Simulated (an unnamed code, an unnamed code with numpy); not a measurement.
# Carriers in ZrO2, part 2 of 2

How do electrons and holes move in ZrO2? Find the band edges, their curvature and the transport coefficients against doping.

unnamed code; DFT PBEsol, scalar-relativistic, plane waves, PAW; PAW set soft_1.

So far, gap on the ground-state mesh (eV): step 2 (a first look on a coarse mesh) 3.87; step 3 (relaxation) 3.90; step 4 (tighter thresholds) 3.90; step 7 (curvature at the band edges) 3.90.

**8. Boltzmann transport at constant relaxation time**

The bands are interpolated by star functions and summed on a fine mesh. With rigid bands and one relaxation time τ, the Seebeck coefficient is free of τ and the conductivities scale with it.

This step: DFT PBEsol, scalar-relativistic, plane waves, PAW; PAW set soft_1 (unnamed code with numpy post-processing).

This step gave:

```yaml
hole_density_of_states_mass_at_300_k: 4.86 m_e, all valleys
electron_density_of_states_mass_at_300_k: 0.775 m_e, all valleys; rough where light
gap_used: 3.905 eV
```

Rigid bands, constant relaxation time; rows that the mesh does not resolve are left out; y agrees with x. Transport, by row, the first 40 of 48 rows:

```csv
T (K),"doping (cm^-3, + holes)",mu - E_VBM (eV),S x (uV/K),S z (uV/K),sigma/tau x (1/(Ω m s)),sigma/tau z (1/(Ω m s)),kappa_e/tau x (W/(m K s)),kappa_e/tau z (W/(m K s)),S² sigma/tau x (W/(m K² s)),S² sigma/tau z (W/(m K² s)),"R_H, B along z (cm³/C)",Lorenz number (1e-8 V²/K²),conductivity mass (m_e),minority/majority carriers,mean S with tau ~ 1/DOS (uV/K)
300,-1.00e21,4.32,-24.6,-20.8,4.79e19,9.60e18,3.46e14,6.40e13,2.91e10,4.17e9,-0.00624,2.39,0.802,7.30e-74,-7.9
300,-3.00e20,4.103,-52.6,-52,1.67e19,3.28e18,1.16e14,2.27e13,4.60e10,8.85e9,-0.0208,2.32,0.693,1.10e-69,-29.7
300,-1.00e20,3.998,-100.6,-101.3,5.90e18,1.15e18,3.78e13,7.41e12,5.98e10,1.18e10,-0.0625,2.14,0.653,1.80e-67,-68.7
300,-3.00e19,3.935,-179.3,-179.7,1.82e18,3.54e17,1.07e13,2.10e12,5.84e10,1.14e10,-0.208,1.97,0.636,7.10e-66,-138.4
300,-1.00e19,3.896,-265.3,-265.7,6.11e17,1.19e17,3.47e12,6.77e11,4.30e10,8.40e9,-0.625,1.89,0.63,9.50e-65,-220
300,-3.00e18,3.861,-365.8,-366.2,1.84e17,3.58e16,1.03e12,2.00e11,2.46e10,4.80e9,-2.08,1.86,0.628,1.20e-63,-318.5
300,-1.00e18,3.832,-459.5,-460,6.14e16,1.19e16,3.41e11,6.65e10,1.30e10,2.53e9,-6.25,1.85,0.628,1.10e-62,-411.7
300,-1.00e17,3.772,-657.5,-657.9,6.14e15,1.20e15,3.40e10,6.64e9,2.65e9,5.17e8,-62.5,1.85,0.628,1.20e-60,-609.4
300,1.00e17,0.2042,929.7,938.8,1.59e15,1.37e15,1.05e10,6.52e9,1.37e9,1.21e9,72.2,2.02,1.86,1.20e-60,823.2
300,1.00e18,0.1446,731.3,740.4,1.59e16,1.37e16,1.05e11,6.52e10,8.50e9,7.50e9,7.22,2.02,1.86,1.20e-62,624.9
300,3.00e18,0.1162,636.8,645.8,4.77e16,4.10e16,3.16e11,1.95e11,1.93e10,1.71e10,2.41,2.02,1.86,1.30e-63,530.4
300,1.00e19,0.0849,533.5,542.1,1.59e17,1.37e17,1.05e12,6.51e11,4.51e10,4.02e10,0.721,2.02,1.86,1.10e-64,427.4
300,3.00e19,0.0561,440.1,447.8,4.73e17,4.10e17,3.14e12,1.95e12,9.17e10,8.23e10,0.24,2.02,1.87,1.30e-65,334.6
300,1.00e20,0.0237,340.4,345.3,1.55e18,1.36e18,1.03e13,6.47e12,1.80e11,1.63e11,0.0716,2.02,1.89,1.10e-66,237
300,3.00e20,-0.0081,255.9,254.1,4.47e18,4.04e18,2.99e13,1.91e13,2.93e11,2.61e11,0.0235,2.02,1.95,1.00e-67,156.4
300,1.00e21,-0.0492,177.7,161.5,1.35e19,1.25e19,9.10e13,5.91e13,4.27e11,3.27e11,0.00679,2.03,2.14,6.40e-69,84.4
600,-1.00e21,4.312,-49.7,-35.8,4.72e19,8.91e18,6.55e14,1.06e14,1.16e11,1.14e10,-0.00624,2.29,0.819,7.80e-37,-17
600,-3.00e20,4.091,-99.7,-98.7,1.63e19,3.19e18,2.07e14,3.95e13,1.62e11,3.11e10,-0.0209,2.12,0.71,1.90e-34,-62.1
600,-1.00e20,3.974,-169.6,-169.5,5.71e18,1.12e18,6.71e13,1.30e13,1.64e11,3.21e10,-0.0626,1.96,0.675,5.30e-33,-125.7
600,-3.00e19,3.889,-262.7,-262.9,1.75e18,3.41e17,1.96e13,3.80e12,1.20e11,2.36e10,-0.209,1.87,0.662,9.30e-32,-214.8
600,-1.00e19,3.825,-354,-354.3,5.86e17,1.14e17,6.47e12,1.25e12,7.34e10,1.44e10,-0.626,1.84,0.658,9.50e-31,-304.6
600,-3.00e18,3.76,-456.6,-456.9,1.76e17,3.44e16,1.93e12,3.75e11,3.67e10,7.18e9,-2.09,1.83,0.656,1.10e-29,-406.6
600,-1.00e18,3.703,-550.9,-551.2,5.87e16,1.15e16,6.43e11,1.25e11,1.78e10,3.49e9,-6.26,1.83,0.656,1.00e-28,-500.7
600,-1.00e17,3.584,-749.2,-749.5,5.87e15,1.15e15,6.43e10,1.25e10,3.30e9,6.45e8,-62.6,1.82,0.656,1.00e-26,-698.9
600,1.00e17,0.4893,1052,1020,1.20e15,9.19e14,1.14e10,6.20e9,1.33e9,9.56e8,61.6,1.45,2.54,1.00e-26,957.5
600,1.00e18,0.3702,853.2,821.6,1.20e16,9.19e15,1.14e11,6.20e10,8.77e9,6.20e9,6.16,1.45,2.54,1.00e-28,759.1
600,3.00e18,0.3134,758.5,727,3.61e16,2.76e16,3.42e11,1.86e11,2.08e10,1.46e10,2.05,1.45,2.54,1.10e-29,664.5
600,1.00e19,0.2511,654.9,623.3,1.20e17,9.18e16,1.14e12,6.19e11,5.16e10,3.57e10,0.616,1.45,2.54,1.00e-30,560.9
600,3.00e19,0.1941,560.4,528.7,3.61e17,2.75e17,3.41e12,1.86e12,1.13e11,7.69e10,0.205,1.45,2.54,1.10e-31,466.7
600,1.00e20,0.1313,457.3,425.2,1.20e18,9.12e17,1.13e13,6.17e12,2.51e11,1.65e11,0.0613,1.45,2.56,1.00e-32,364.3
600,3.00e20,0.0729,364.5,331.4,3.56e18,2.69e18,3.34e13,1.83e13,4.73e11,2.96e11,0.0202,1.45,2.58,1.10e-33,273.6
600,1.00e21,0.0051,266.1,230.3,1.15e19,8.50e18,1.06e14,5.94e13,8.16e11,4.51e11,0.0058,1.44,2.68,8.80e-35,182.3
900,-1.00e21,4.298,-73.7,-52.8,4.59e19,8.22e18,9.03e14,1.35e14,2.49e11,2.29e10,-0.00627,2.16,0.845,2.50e-24,-28.8
900,-3.00e20,4.069,-138.2,-132.4,1.57e19,3.04e18,2.82e14,4.84e13,3.00e11,5.33e10,-0.021,1.98,0.736,1.60e-22,-91.1
900,-1.00e20,3.935,-217.3,-214,5.48e18,1.07e18,9.28e13,1.65e13,2.59e11,4.88e10,-0.0629,1.87,0.703,2.70e-21,-166.8
900,-3.00e19,3.824,-314.9,-312.3,1.67e18,3.25e17,2.75e13,4.94e12,1.66e11,3.17e10,-0.209,1.82,0.692,3.80e-20,-262.5
900,-1.00e19,3.733,-407.7,-405.3,5.60e17,1.09e17,9.13e12,1.65e12,9.30e10,1.79e10,-0.628,1.8,0.688,3.60e-19,-354.6
900,-3.00e18,3.638,-510.8,-508.5,1.68e17,3.28e16,2.73e12,4.93e11,4.39e10,8.47e9,-2.09,1.79,0.687,4.20e-18,-457.5
900,-1.00e18,3.552,-605.3,-603,5.61e16,1.09e16,9.11e11,1.64e11,2.05e10,3.97e9,-6.28,1.79,0.687,3.80e-17,-551.9
900,-1.00e17,3.373,-803.6,-801.3,5.61e15,1.09e15,9.11e10,1.64e10,3.62e9,7.02e8,-62.8,1.79,0.687,3.80e-15,-750.2
```

Mean of the diagonal. Seebeck coefficient against p-type doping:

```csv
p-type doping (cm^-3),300 K (μV/K),600 K (μV/K),900 K (μV/K)
1.0e17,933,1041,1084
1.0e18,734,843,886
3.0e18,640,748,791
1.0e19,536,644,688
3.0e19,443,550,593
1.0e20,342,447,489
3.0e20,255,353,395
1.0e21,172,254,292
```

The density of states has structure finer than the step of the table below, so its rows give means over 0.2 eV, whole bins alone (the curve runs from -1.5 to 5.38 eV). Peaks (eV: height): -0.58: 11.0, -0.38: 15.6, -0.26: 10.2, 5.34: 10.9.

The density of states by energy, zero at the valence-band maximum; means over each step:

energy (eV), density of states (states/eV/cell) and a bar:
```
     -1.4        5.8 ################
     -1.2        4.9 ##############
     -1.0        5.9 ################
     -0.8        6.1 #################
     -0.6        8.4 #######################
     -0.4       10.9 ##############################
     -0.2        8.2 ######################
      0.0        1.0 ###
      0.2        0.0 
      0.4        0.0 
      0.6        0.0 
      0.8        0.0 
      1.0        0.0 
      1.2        0.0 
      1.4        0.0 
      1.6        0.0 
      1.8        0.0 
      2.0        0.0 
      2.2        0.0 
      2.4        0.0 
      2.6        0.0 
      2.8        0.0 
      3.0        0.0 
      3.2        0.0 
      3.4        0.0 
      3.6        0.0 
      3.8        0.0 
      4.0        0.1 
      4.2        0.3 #
      4.4        0.4 #
      4.6        0.7 ##
      4.8        1.0 ###
      5.0        3.9 ###########
      5.2        7.4 ####################
```

Settings: bands on 12×12×12 points, 1025 star functions (5 a point), sums on 77×77×105; no shift of the gap.

The thermal density-of-states mass of electrons, 0.78 mₑ, agrees with 0.76 mₑ from the curvature and the valley count.

**9. Outcome**

| Property | Result |
| --- | --- |
| gap | 3.905 eV, indirect |
| valence-band maximum | M |
| conduction-band minimum | Γ |
| electron masses (mₑ) | 0.443, 0.443, 2.27 |
| hole masses along [100], from the top branch down (mₑ) | 1.37, 0.655 |
| hole masses along [001], from the top branch down (mₑ) | 3.47, 3.47 |
| Seebeck coefficient at 300 K, n-type 1e19 cm⁻³ (x, y, z) | -265, -265, -266 µV/K |
| Seebeck coefficient at 300 K, p-type 1e19 cm⁻³ (x, y, z) | 534, 534, 542 µV/K |

In words: ZrO2 has an indirect gap of 3.90 eV at this level, from M to Γ, with conductivity masses of 0.60 mₑ (from the curvature) for electrons and 1.9 mₑ (thermal average) for holes. The conduction valley is strongly anisotropic: its heaviest mass is 5.1 times its lightest. The valence top is 2-fold degenerate, so holes have several branches whose masses depend on direction. At 1e20 cm⁻³ and 300 K the power factor over τ is larger for holes, by a factor of 4.0; equal relaxation times are assumed, which favours heavy bands. Between 1e17 and 1e18 cm⁻³ the Seebeck coefficient of holes falls by 198 µV/K, the (k/e) ln 10 = 198 µV/K a decade of a non-degenerate gas. Semilocal functionals usually give gaps that are too small, and light masses that are too light along with them. Spin–orbit coupling is left out, which can shift and split bands of the heavier elements. The PAW files were made for PBE, whichever functional acts on the valence electrons.

Wall times in the study that this comes from, which may hold more runs than are used here (unnamed code, PBEsol, ZrO2, 6 atoms, cutoff 600 eV), all on 4 threads of Intel Xeon Platinum 8259CL at 2.50GHz (Skylake/Cascade Lake), shared host:

| run | k-mesh | dense mesh | runs | wall time |
| --- | --- | --- | --- | --- |
| SCF | 6×6×6 | – | 1 | 7.8 s |
| cell relaxation | 8×8×8 | – | 2 | 21 to 23 s each |
| SCF, dense-mesh levels and bands, from a saved state | 8×8×8 | 12×12×12 | 1 | 14 s |
| SCF and states at listed k-points, from a saved state | 8×8×8 | – | 2 | 4.3 to 13 s each |

Each time is that of one step. Some steps read the files of earlier runs, which need not all be listed here.

[Launcher and loader lines and one remark on files are left out of these logs.]

[Logs are printed without paths, hosts, clocks, repeated set-up lines and the standing remarks that a program may print on its own settings, such as how far it seeks lower states.]

[Hosts, paths, dates, database ids (printed as entryN), source tags and the programs' standing remarks are cut or masked in the printed files.]
